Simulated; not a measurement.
## Al_Zn in ZnS (F-43m), charge +1

One charge state (+1) of a substitutional impurity in ZnS (F-43m), run in a cell of 54 host atoms with 1 Zn taken out and 1 Al put in.

Program: an electronic-structure code. Level of theory: plane-wave PAW DFT, r2SCAN; relaxation and single points of a defect supercell at fixed charge in a uniform background. Results are calculated unless marked as measured.

## 1. The structure

The cell holds 54 atoms: 26 Zn, 27 S and 1 Al. Cell: a = 11.435 Å, b = 11.435 Å, c = 11.435 Å, α = 60.0°, β = 60.0°, γ = 60.0°. It derives from ZnS (space group F-43m). Nearest the centre at fractional (0.667, 0.333, 0.667): Al47 at 0.00 Å, S22 at 2.33 Å, S40 at 2.33 Å, S24 at 2.33 Å, S28 at 2.33 Å, Zn43 at 3.81 Å, Zn35 at 3.81 Å, Zn11 at 3.81 Å. The cell carries charge +1.

The host's dielectric constants go in as inputs: 6.09 for the electrons alone, 9.21 with the ions, computed on the host (DFPT, PBEsol, on the r2SCAN cell), and a cell off the functional's own equilibrium shifts the ionic part.

The cell's shortest repeat is 11.4 Å.

## 2. Relaxation, r2SCAN

Random displacements of about 0.05 Å break the site symmetry at the start, so that the relaxation can reach a distorted minimum if there is one. Forces are taken at one point at (¼, ¼, ¼). The cell holds 1 electron fewer than the neutral one, with a uniform background that keeps it neutral on the whole.

Contents of qp1.relax/input.yaml:

```yaml
crystal:
  lattice:
    - [0.0, 8.08548368, 8.08548368]
    - [8.08548368, 0.0, 8.08548368]
    - [8.08548368, 8.08548368, 0.0]
  atoms:
    - { symbol: Zn, position: [0.0, 0.0, 0.0] }
    - { symbol: S, position: [0.25, 0.25, 0.25] }
    - { symbol: Zn, position: [0.0, 0.0, 0.33333333] }
    - { symbol: S, position: [0.25, 0.25, 0.58333333] }
    - { symbol: Zn, position: [0.0, 0.0, 0.66666667] }
    - { symbol: S, position: [0.25, 0.25, 0.91666667] }
    - { symbol: Zn, position: [0.0, 0.33333333, 0.0] }
    - { symbol: S, position: [0.25, 0.58333333, 0.25] }
    - { symbol: Zn, position: [0.0, 0.33333333, 0.33333333] }
    - { symbol: S, position: [0.25, 0.58333333, 0.58333333] }
    - { symbol: Zn, position: [0.0, 0.33333333, 0.66666667] }
    - { symbol: S, position: [0.25, 0.58333333, 0.91666667] }
    - { symbol: Zn, position: [0.0, 0.66666667, 0.0] }
    - { symbol: S, position: [0.25, 0.91666667, 0.25] }
    - { symbol: Zn, position: [0.0, 0.66666667, 0.33333333] }
    - { symbol: S, position: [0.25, 0.91666667, 0.58333333] }
    - { symbol: Zn, position: [0.0, 0.66666667, 0.66666667] }
    - { symbol: S, position: [0.25, 0.91666667, 0.91666667] }
    - { symbol: Zn, position: [0.33333333, 0.0, 0.0] }
    - { symbol: S, position: [0.58333333, 0.25, 0.25] }
    - { symbol: Zn, position: [0.33333333, 0.0, 0.33333333] }
    - { symbol: S, position: [0.58333333, 0.25, 0.58333333] }
    - { symbol: Zn, position: [0.33333333, 0.0, 0.66666667] }
    - { symbol: S, position: [0.58333333, 0.25, 0.91666667] }
    - { symbol: Zn, position: [0.33333333, 0.33333333, 0.0] }
    - { symbol: S, position: [0.58333333, 0.58333333, 0.25] }
    - { symbol: Zn, position: [0.33333333, 0.33333333, 0.33333333] }
    - { symbol: S, position: [0.58333333, 0.58333333, 0.58333333] }
    - { symbol: Zn, position: [0.33333333, 0.33333333, 0.66666667] }
    - { symbol: S, position: [0.58333333, 0.58333333, 0.91666667] }
    - { symbol: Zn, position: [0.33333333, 0.66666667, 0.0] }
    - { symbol: S, position: [0.58333333, 0.91666667, 0.25] }
    - { symbol: Zn, position: [0.33333333, 0.66666667, 0.33333333] }
    - { symbol: S, position: [0.58333333, 0.91666667, 0.58333333] }
    - { symbol: Zn, position: [0.33333333, 0.66666667, 0.66666667] }
    - { symbol: S, position: [0.58333333, 0.91666667, 0.91666667] }
    - { symbol: Zn, position: [0.66666667, 0.0, 0.0] }
    - { symbol: S, position: [0.91666667, 0.25, 0.25] }
    - { symbol: Zn, position: [0.66666667, 0.0, 0.33333333] }
    - { symbol: S, position: [0.91666667, 0.25, 0.58333333] }
    - { symbol: Zn, position: [0.66666667, 0.0, 0.66666667] }
    - { symbol: S, position: [0.91666667, 0.25, 0.91666667] }
    - { symbol: Zn, position: [0.66666667, 0.33333333, 0.0] }
    - { symbol: S, position: [0.91666667, 0.58333333, 0.25] }
    - { symbol: Zn, position: [0.66666667, 0.33333333, 0.33333333] }
    - { symbol: S, position: [0.91666667, 0.58333333, 0.58333333] }
    - { symbol: Al, position: [0.66666667, 0.33333333, 0.66666667] }
    - { symbol: S, position: [0.91666667, 0.58333333, 0.91666667] }
    - { symbol: Zn, position: [0.66666667, 0.66666667, 0.0] }
    - { symbol: S, position: [0.91666667, 0.91666667, 0.25] }
    - { symbol: Zn, position: [0.66666667, 0.66666667, 0.33333333] }
    - { symbol: S, position: [0.91666667, 0.91666667, 0.58333333] }
    - { symbol: Zn, position: [0.66666667, 0.66666667, 0.66666667] }
    - { symbol: S, position: [0.91666667, 0.91666667, 0.91666667] }
  host:
    repeats: [3, 3, 3]
    atoms:
      - { symbol: Zn, position: [0.0, 0.0, 0.0] }
      - { symbol: S, position: [0.75, 0.75, 0.75] }
total_charge: 1
basis:
  ecutwfc: 500
  xc_grid: 2
hamiltonian:
  xc: r2scan
  pseudopotentials: { kind: paw, paw: { folder: soft_1 } }
kpoints:
  mp_grid: { grid: [1, 1, 1], shift: [0.25, 0.25, 0.25] }
scf:
  occupations: { method: fixed }
  max_iter: 80
output:
  forces: true
  charged_corrections:
    epsilon: 6.09
    static_epsilon: 9.21
    defect_position: [0.666667, 0.333333, 0.666667]
relax:
  f_tol: 0.02
  max_steps: 80
  random_displacement: { amplitude: 0.05, seed: 1199 }
checkpoint:
  write: "../qp1.relax.run"
  compress: false
  write_wavefunctions: true
  write_every: 100000
```

On the command line:

```sh
$ dft run input.yaml --threads 8 --pin off --max-ram 15073MiB --backend cpu --events-out ev --progress --plain --runs-dir out
```

Numbers of over 12 decimals in the logs are rounded to 6 here.

Output:

```text
[... repeated set-up lines and file paths are left out, and long positions are rounded to six places ...]
Engine: dft, aarch64-unknown-linux-gnu
Pseudopotentials: kind: paw
Pseudopotential: Zn, paw, valence charge 12, recommended cutoff 500 eV (meta_gga), soft_1/Zn.paw
Pseudopotential: S, paw, valence charge 6, recommended cutoff 500 eV (meta_gga), soft_1/S.paw
Pseudopotential: Al, paw, valence charge 3, recommended cutoff 500 eV (meta_gga), soft_1/Al.paw
Functional definition: r2SCAN
  parameter k0 = 0.174
  parameter k1 = 0.065
  parameter a1 = 4.9479
  exchange = r2scan_x(k0 = k0, k1 = k1, a1 = a1)
  correlation = r2scan_c
Crystal: 54 atoms, lattice volume = 1057.178 Å³
Basis set: ecut = 500 eV, 26813 PW (Γ), exchange–correlation on 180×180×180 points (8 copies of the dense FFT grid, shifted against one another)
Bands: 292, of which v1, the nominal top of the filled ones, is band 238 counted from 1 (237 counted from 0)
Symmetry: 1 space group operations
k-points: 1
Non-local potential: Zn, projectors of the file, l = 0: 2, l = 1: 2, l = 2: 3, l = 3: 1
Non-local potential: S, projectors of the file, l = 0: 2, l = 1: 2, l = 2: 1
Non-local potential: Al, projectors of the file, l = 0: 2, l = 1: 2, l = 2: 1
PAW form: soft (Blöchl's): semilocal exchange-correlation on the pseudo side does not see the compensation charge
PAW frozen core: Zn, regenerated for the run's functional (the file was generated under x = pbe(κ = 0.804, μ = 0.219515), c = pbe(β = 0.066725))
PAW frozen core: S, regenerated for the run's functional (the file was generated under x = pbe(κ = 0.804, μ = 0.219515), c = pbe(β = 0.066725))
PAW frozen core: Al, regenerated for the run's functional (the file was generated under x = pbe(κ = 0.804, μ = 0.219515), c = pbe(β = 0.066725))
PAW one-centre angular grid: Zn, 590 points (default); XC on 160 Gauss nodes
PAW one-centre angular grid: S, 302 points (default); XC on 160 Gauss nodes
PAW one-centre angular grid: Al, 302 points (default); XC on 160 Gauss nodes
Initial density: superposition of atomic densities (chi_scale 0.1, normalization cell, long waves kept (reshape's long-wave potential 0.08 eV rms))
Initial wavefunctions: pseudopotential atomic-orbital guess
Functional: x = r2scan, c = r2scan; τ floored in thin density (d = 2e-4 eV/Å³)
SCF iter   1: F=—  HF=-111525.846866 eV  |F-HF|=—  |Δ(HF+E_count)|=         —  Δρ=6.22e-2  dr2=2.36e1  dr2_τ=4.14e-1  ethr=3.10e-3  ⟨swp⟩=5.0  Hψ=1070  notcnv=0  defer=47
preconditioner: auto → Resta (q_TF=auto, 2.389 Å⁻¹)  ε∞=5.3  [insulator: Δε(μ)=3.302 eV  Ē_g=12.052 eV  n_scr=258 (ndim 8)  ℏωp=24.9 eV  f_vac=0.000  ε∞_Penn≈5.3]
SCF iter   2: F=—  HF=-111522.119032 eV  |F-HF|=—  |Δ(HF+E_count)|=    3.73e0  Δρ=1.90e-2  dr2=3.70e0  dr2_τ=5.54e-2  ethr=3.10e-3  ⟨swp⟩=2.0  Hψ=536  notcnv=0  defer=51
SCF iter   3: F=—  HF=-111522.052629 eV  |F-HF|=—  |Δ(HF+E_count)|=   6.64e-2  Δρ=1.38e-2  dr2=1.58e0  dr2_τ=1.44e-2  ethr=7.78e-4  ⟨swp⟩=2.0  Hψ=533  notcnv=0  defer=52
SCF iter   4: F=—  HF=-111522.017350 eV  |F-HF|=—  |Δ(HF+E_count)|=   3.53e-2  Δρ=4.65e-3  dr2=1.45e-1  dr2_τ=1.48e-3  ethr=3.32e-4  ⟨swp⟩=4.0  Hψ=460  notcnv=0  defer=52
SCF iter   5: F=—  HF=-111522.047919 eV  |F-HF|=—  |Δ(HF+E_count)|=   3.06e-2  Δρ=1.51e-3  dr2=1.26e-2  dr2_τ=4.12e-4  ethr=3.05e-5  ⟨swp⟩=2.0  Hψ=558  notcnv=0  defer=52
SCF iter   6: F=—  HF=-111522.047966 eV  |F-HF|=—  |Δ(HF+E_count)|=   4.71e-5  Δρ=6.95e-4  dr2=2.89e-3  dr2_τ=2.76e-5  ethr=2.64e-6  ⟨swp⟩=2.0  Hψ=458  notcnv=0  defer=52
SCF iter   7: F=—  HF=-111522.048904 eV  |F-HF|=—  |Δ(HF+E_count)|=   9.38e-4  Δρ=2.93e-4  dr2=6.42e-4  dr2_τ=8.80e-6  ethr=6.08e-7  ⟨swp⟩=2.0  Hψ=456  notcnv=0  defer=52
SCF iter   8: F=—  HF=-111522.048880 eV  |F-HF|=—  |Δ(HF+E_count)|=   2.45e-5  Δρ=6.91e-5  dr2=2.71e-5  dr2_τ=3.61e-7  ethr=1.35e-7  ⟨swp⟩=2.0  Hψ=456  notcnv=0  defer=52
SCF iter   9: F=-111522.048900 eV  HF=-111522.048902 eV  |F-HF|=2.17e-6  |Δ(HF+E_count)|=   2.20e-5  Δρ=1.85e-5  dr2=2.39e-6  dr2_τ=5.04e-8  ethr=2.10e-9  ⟨swp⟩=5.0  Hψ=1168  notcnv=0
SCF 1 converged in 9 iterations: F = -111522.048900 eV  dr2 = 2.39e-6
  greatest PAW one-centre occupation: 0.984 electrons in one spin orbital (limit 2), on the Zn atom at site 44 (counted from 0), in its partial waves of l = 2
relax step   1: F+E_penalty+E_count = -111522.04889950 eV  Δ(F+E_penalty+E_count) = +0.000e0 eV  max|allowed force component| = 1.069e0 eV/Å  Δτ_max = 0.0000 Å  (9 SCF iters, dr2 threshold 1.00e-5 eV, accepted)
[... the SCF cycles and remarks between the steps are left out from here to the last step ...]
relax step   2: F+E_penalty+E_count = -111522.68561013 eV  Δ(F+E_penalty+E_count) = -6.367e-1 eV  max|allowed force component| = 4.276e-1 eV/Å  Δτ_max = 0.0708 Å  (6 SCF iters, dr2 threshold 7.15e-5 eV, accepted)
relax step   3: F+E_penalty+E_count = -111522.89797497 eV  Δ(F+E_penalty+E_count) = -2.124e-1 eV  max|allowed force component| = 5.995e-2 eV/Å  Δτ_max = 0.0610 Å  (7 SCF iters, dr2 threshold 1.14e-5 eV, accepted)
SCF iter   1: F=—  HF=-111522.894881 eV  |F-HF|=—  |Δ(HF+E_count)|=         —  Δρ=6.33e-4  dr2=3.26e-3  dr2_τ=8.36e-3  ethr=1.07e-5  ⟨swp⟩=6.0  Hψ=675  notcnv=0  defer=52
SCF iter   2: F=—  HF=-111522.901892 eV  |F-HF|=—  |Δ(HF+E_count)|=   7.01e-3  Δρ=3.28e-4  dr2=6.17e-4  dr2_τ=1.90e-5  ethr=6.85e-7  ⟨swp⟩=2.0  Hψ=558  notcnv=0  defer=52
SCF iter   3: F=—  HF=-111522.901973 eV  |F-HF|=—  |Δ(HF+E_count)|=   8.10e-5  Δρ=1.12e-4  dr2=1.10e-4  dr2_τ=2.34e-6  ethr=1.30e-7  ⟨swp⟩=3.0  Hψ=554  notcnv=0  defer=50
SCF iter   4: F=—  HF=-111522.901982 eV  |F-HF|=—  |Δ(HF+E_count)|=   9.14e-6  Δρ=6.80e-5  dr2=3.34e-5  dr2_τ=3.37e-7  ethr=2.32e-8  ⟨swp⟩=2.0  Hψ=454  notcnv=0  defer=50
SCF iter   5: F=—  HF=-111522.902596 eV  |F-HF|=—  |Δ(HF+E_count)|=   6.14e-4  Δρ=1.64e-5  dr2=5.58e-6  dr2_τ=4.97e-8  ethr=7.01e-9  ⟨swp⟩=2.0  Hψ=454  notcnv=0  defer=49
SCF iter   6: F=—  HF=-111522.902596 eV  |F-HF|=—  |Δ(HF+E_count)|=   7.37e-8  Δρ=4.40e-6  dr2=2.67e-7  dr2_τ=4.70e-9  ethr=1.17e-9  ⟨swp⟩=2.0  Hψ=481  notcnv=0  defer=49
SCF iter   7: F=-111522.902596 eV  HF=-111522.902596 eV  |F-HF|=2.01e-8  |Δ(HF+E_count)|=   4.32e-8  Δρ=1.71e-6  dr2=2.98e-8  dr2_τ=1.23e-9  ethr=2.10e-11  ⟨swp⟩=5.0  Hψ=1069  notcnv=0
SCF 4 converged in 7 iterations: F = -111522.902596 eV  dr2 = 2.98e-8
relax step   4: F+E_penalty+E_count = -111522.90259583 eV  Δ(F+E_penalty+E_count) = -4.621e-3 eV  max|allowed force component| = 1.216e-2 eV/Å  Δτ_max = 0.0092 Å  (7 SCF iters, accepted)
NSCF: frozen V_eff on 1 k-points
the band table was solved once a step of the walk had ended and its energy, with any forces and stress, was formed, with the checks that follow a solve (1308 applications of the Hamiltonian). They found nothing against the state; [...]
iter 1 solved again at ethr=6.20e-12 eV; its pass at ethr=3.10e-3 eV (dr2=2.95e-8 eV) is discarded
SCF iter   1: F=—  HF=-111522.902596 eV  |F-HF|=—  |Δ(HF+E_count)|=         —  Δρ=1.71e-6  dr2=2.98e-8  dr2_τ=1.23e-9  ethr=6.20e-12  ⟨swp⟩=1.0  Hψ=811  notcnv=0
SCF iter   2: F=-111522.902596 eV  HF=-111522.902596 eV  |F-HF|=2.47e-9  |Δ(HF+E_count)|=   2.21e-9  Δρ=9.45e-7  dr2=1.13e-8  dr2_τ=1.23e-10  ethr=6.20e-12  ⟨swp⟩=4.0  Hψ=843  notcnv=0
SCF 5 converged in 2 iterations: F = -111522.902596 eV  dr2 = 1.13e-8
NSCF: frozen V_eff on 1 k-points
the band table was solved once a step of the walk had ended and its energy, with any forces and stress, was formed, with the checks that follow a solve (903 applications of the Hamiltonian). They found nothing against the state; [...]
SCF converged after 2 iterations
Free energy (F): -111522.902596 eV
Harris-Foulkes:  -111522.902596 eV  (|F-HF|=2.47e-9)
Internal energy: -111522.902596 eV  (E = F + TS)
E sigma→0 (E₀):  -111522.902596 eV
Fermi energy:    5.510222 eV
--- Per-component energies (eV) ---
  E_band       = -41.459912
  E_kinetic    = 6674.404044
  E_local      = -59850.734654  (includes V_loc(G=0)·N_el)
  E_nonlocal   = 22421.278826
  E_hartree    = 22957.462824
  E_xc         = -4114.798503
  E_vxc        = -3762.370849  (∫ρ·V_xc dr)
  E_paw        = -66959.457784  (= ΣΔE_a)
  E_vpaw       = -11620.751967  (= ΣTr[D̂ρ^β])
  E_aug_tail   = 0.001788  (compensation charges beyond the density's cutoff)
  E_vtau       = 181.793249  (kinetic-family band-sum trace: ∫τ·v_τ [+ j·A + Jᵃ·Aᵃ] dr)
  E_ewald      = -32643.287290
  E_core_change = -7.771848  (= ΣΔE_core)
  E_smearing   = -0.000000  (= −TS)
  E_closure    = -0.000000  (closes the sum)
  E_deformation_potential = 11.928883  (in the stress; not in F)
  Σ components = -111522.902596   (vs F -111522.902596, Δ=0.00e0)
--- Forces (eV/Å), atoms counted from 1 ---
  atom   1  Zn    -0.00303130    -0.00064408    -0.00519224
  atom   2  S      0.00245044     0.01157813     0.00088030
  [... 8 atoms left out ...]
  atom  11  Zn    -0.00615713    -0.00264567    -0.00786517
  [... 10 atoms left out ...]
  atom  22  S     -0.00454486    -0.00694578    -0.00220292
  [... 1 atom left out ...]
  atom  24  S      0.00439282     0.00585353     0.00069096
  atom  25  Zn    -0.00531536    -0.00964920     0.00213958
  [... 2 atoms left out ...]
  atom  28  S      0.00488439    -0.00744883     0.01048488
  [... 6 atoms left out ...]
  atom  35  Zn     0.00030241    -0.00092694    -0.00086244
  [... 4 atoms left out ...]
  atom  40  S     -0.00050966     0.00573072     0.00183587
  [... 2 atoms left out ...]
  atom  43  Zn    -0.00124759    -0.00802987    -0.00352598
  [... 3 atoms left out ...]
  atom  47  Al     0.00606463     0.01037691    -0.00108690
  [... 5 atoms left out ...]
  atom  53  Zn    -0.00652018    -0.00623565    -0.00618817
  [... 1 atom left out ...]
  max |Σ_I F_I| component: 1.44e-3 eV/Å
--- Charged-cell corrections in eV (Makov–Payne, q = +1.000 e, ε = 9.210) ---
  F (periodic)     = -111522.902596  (uncorrected; the corrections below are reported, never added to it)
  E_corr1          = +0.221642  (monopole, q²α_M/2εL)
  F Makov-Payne    = -111522.680954  (F + E_corr1; no measured alignment; for a localised charge, not one spread in a band: unchecked)
  no potential alignment in this run, which stands beside a crystal: run the host's input off dft write-host-input, and read the two finished runs by dft place-levels (neither reads a slab, a wire or a sheet, whose cell leaves a vacuum)
--- Band table (eV) ---
  k-point 0: bands = ["-8.1613", "-7.7757", "-7.5896", "-7.5250", [... 284 left out ...] "12.6412", "12.8292", "12.8403", "12.8415"]
--- Relaxed structure (4 steps of the walk, 4 accepted, 0 SCFs on fresh bases) ---
  F+E_penalty+E_count = -111522.90259583 eV   max|allowed force component| = 1.216e-2 eV/Å
  atoms:
    - { symbol: Zn, position: [0.001544, -0.000636, 0.000446] }
    - { symbol: S, position: [0.250825, 0.249913, 0.250177] }
    [... 8 atoms left out ...]
    - { symbol: Zn, position: [0.001170, 0.335403, 0.668239] }
    [... 10 atoms left out ...]
    - { symbol: S, position: [0.586456, 0.252702, 0.585270] }
    [... 1 atom left out ...]
    - { symbol: S, position: [0.586259, 0.252101, 0.910654] }
    - { symbol: Zn, position: [0.329470, 0.335104, 0.000388] }
    [... 2 atoms left out ...]
    - { symbol: S, position: [0.586224, 0.577670, 0.585292] }
    [... 6 atoms left out ...]
    - { symbol: Zn, position: [0.329442, 0.666932, 0.668418] }
    [... 4 atoms left out ...]
    - { symbol: S, position: [0.911584, 0.252173, 0.585465] }
    [... 2 atoms left out ...]
    - { symbol: Zn, position: [0.669313, 0.335050, 0.000206] }
    [... 3 atoms left out ...]
    - { symbol: Al, position: [0.667591, 0.333760, 0.666608] }
    [... 5 atoms left out ...]
    - { symbol: Zn, position: [0.669126, 0.667303, 0.668382] }
    [... 1 atom left out ...]
```

The job ended after 63 s (8 threads of Arm Neoverse V2, shared host; peak memory 2.9 GiB).

The steps of the relaxation:

| step | energy less that of the first step (eV) | largest force component (eV/Å) |
| --- | --- | --- |
| 1 | 0.0000 | 1.0694 |
| 2 | -0.6367 | 0.4276 |
| 3 | -0.8491 | 0.0600 |
| 4 | -0.8537 | 0.0122 |

The atoms that moved most (Å, from the sites as typed, ahead of the random displacement, the mean shift of all atoms taken out):

| atom | dx | dy | dz | length |
| --- | --- | --- | --- | --- |
| S22 | 0.038 | 0.036 | 0.040 | 0.066 |
| S24 | -0.031 | -0.030 | 0.034 | 0.055 |
| S40 | 0.035 | -0.029 | -0.030 | 0.055 |
| S28 | -0.029 | 0.034 | -0.029 | 0.054 |
| Zn5 | -0.022 | 0.019 | -0.039 | 0.048 |
| Zn45 | -0.025 | -0.026 | 0.032 | 0.048 |
| Zn37 | -0.037 | 0.019 | -0.024 | 0.048 |
| Zn51 | -0.036 | -0.025 | 0.019 | 0.048 |

The largest force component ends at 0.0122 eV/Å, within the tolerance of 0.02 eV/Å. The energy fell by 0.85 eV, counted from the randomly displaced start.

Neighbours of Al47 at the end:

| atom | distance (Å) |
| --- | --- |
| S22 | 2.274 |
| S28 | 2.277 |
| S40 | 2.278 |
| S24 | 2.278 |
| Zn43 | 3.832 |
| Zn53 | 3.833 |
| Zn11 | 3.833 |
| Zn9 | 3.837 |
| Zn35 | 3.838 |
| Zn25 | 3.842 |
| Zn51 | 3.842 |
| Zn5 | 3.842 |
| Zn37 | 3.843 |
| Zn41 | 3.843 |
| Zn29 | 3.847 |
| Zn45 | 3.852 |

(Continued in part 2 of 2.)

[Logs are printed without paths, hosts, clocks, repeated set-up lines and the standing remarks that a program may print on its own settings, such as how far it seeks lower states.]

[Hosts, paths, dates, database ids (printed as entryN), source tags and the programs' standing remarks are cut or masked in the printed files.]

[A defect's name tells the site on which it was built; relaxed atoms can leave that site.]

[For some hosts the program warned that the k-mesh of the response run may be too coarse for force constants and the static dielectric constant; such warnings are not shown here.]
